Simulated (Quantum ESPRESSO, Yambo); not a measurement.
Planning a run of Yambo 5.3.0 on BN (P6_3/mmc). The input:

```
HF_and_locXC
gw0
dyson
ppa
em1d
rim_cut
RandQpts= 1000000
RandGvec= 1 RL
EXXRLvcs= 72 Ry
VXCRLvcs= 288 Ry
Chimod= "HARTREE"
% BndsRnXp
 1 | 96 |
%
NGsBlkXp= 13 Ry
% LongDrXp
 1 | 1 | 1 |
%
% GbndRnge
 1 | 96 |
%
DysSolver= "n"
ExtendOut
PPAPntXp= 27.21138 eV
% QPkrange
 21 | 21 | 7 | 10 |
 10 | 10 | 7 | 10 |
 1 | 1 | 7 | 10 |
%
UseNLCC
```

```sh
OMP_NUM_THREADS=1 mpirun -n 4 yambo -F gw5.in -J gw5,gw1_W -C gw5 > gw5.log
```

The stored states that it reads are on a 6×6×4 mesh. It takes space group P6_3/mmc (No. 194, hexagonal). Conventional cell: a = 2.504 Å, b = 2.504 Å, c = 6.661 Å, α = 90.00°, β = 90.00°, γ = 120.00°. B has 3 N at 1.45 Å nearest. Nearest to N lie 3 B at 1.45 Å. Farther neighbours and most contacts between anions are not listed.

Q: How long will it take on 4 MPI ranks of Arm Neoverse V1, shared host, and how much memory?

It took 67 s; on shared hardware allow 34 s to 2.2 min. Peak host memory was 1.6 GiB.

The screening grows as filled bands × empty bands × pairs of k points, times the square of the screening basis for the matrix.

[Paths, hosts, dates, memory and timing lines, banners, echoed tables and standing remarks are left out of the program output.]

[Logs are printed without paths, hosts, clocks, repeated set-up lines and the standing remarks that a program may print on its own settings, such as how far it seeks lower states.]

[Runs of the session that timed out or met a known fault of the program may be left out.]

[Hosts, paths, dates, database ids (printed as entryN), source tags and the programs' standing remarks are cut or masked in the printed files.]

[This study's Quantum ESPRESSO runs used version 7.5.]
